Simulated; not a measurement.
## AlCo (Pm-3m): free strain along [001] against strain, fitted and tested on a withheld row

System: AlCo (Pm-3m), 1 Al and 1 Co in the cell. From the study “AlCo (Pm-3m): modes against uniaxial strain along [110]”.

Method: DFT LDA, scalar-relativistic, plane waves, PAW; PAW set soft_1. Settings shared by all rows: cutoff 420 eV. The runs are without spin polarisation, although Co often carries a moment. The PAW files were made for PBE; the program adapts parts of them to the functional of the run, but their partial waves stay those of PBE, an approximation that was not tested in this session. Only the zone centre was solved, so an instability at another wavevector cannot show here.

Stress is positive in compression; energies are extrapolated to zero smearing, and E0 is that at rest; the edges not held and the atoms are relaxed in each cell; all runs use 16×16×16 k points and Methfessel-Paxton smearing of 0.2 eV.

Results; the value marked ? is withheld:

```tsv
strain (%)	free strain along [001] (%)
-4	2.376
-3	?
-2	1.056
-1	0.484
0	0.000
1	-0.392
2	-0.718
3	-1.003
4	-1.259
```

Q: What free strain along [001] should the row at strain = -3 % hold? Fit a suitable law to the other rows.

**Law.** A free edge answers a strain in proportion at first, so a cubic holds the ratio and its change. In symbols, y = c0 + c1 x + c2 x² + c3 x³, both in %, with free strain along [001] in %.

**Fit.** Least squares on 8 rows gives c0 = 0.017128, c1 = -0.43683, c2 = 0.034242 and c3 = -0.0010692.

```tsv
strain (%)	computed	fit	computed − fit
-4	2.376	2.3807	-0.0047
-2	1.056	1.0363	0.0197
-1	0.484	0.4893	-0.0053
0	0.000	0.0171	-0.0171
1	-0.392	-0.3865	-0.0055
2	-0.718	-0.7281	0.0101
3	-1.003	-1.0141	0.0111
4	-1.259	-1.2507	-0.0083
```

At zero strain the ratio is −c1 = 0.437, the Poisson ratio for this pair of directions.

**Prediction.** At strain = -3 % the law predicts 1.6647 %. The computed value is 1.687 %, 0.0223 above the prediction (1.3 % of it). The row lies between fitted rows, so this is an interpolation. The miss is 1.9 times the rms residual of the fit, 0.0115.

Wall times in the study that this comes from, which may hold more runs than are used here (LDA, AlCo, 2 atoms, cutoff 420 eV), all on 4 threads of Arm Neoverse V2, shared host:

| run | k-mesh | runs | wall time |
| --- | --- | --- | --- |
| cell relaxation | 14×14×14 | 1 | 3 s |
| cell relaxation | 16×16×16 | 9 | 2.8 to 11 s each |
| DFPT phonons | 16×16×16 | 9 | 6.8 to 29 s each |

[Logs are printed without paths, hosts, clocks, repeated set-up lines and the standing remarks that a program may print on its own settings, such as how far it seeks lower states.]

[Hosts, paths, dates, database ids (printed as entryN), source tags and the programs' standing remarks are cut or masked in the printed files.]
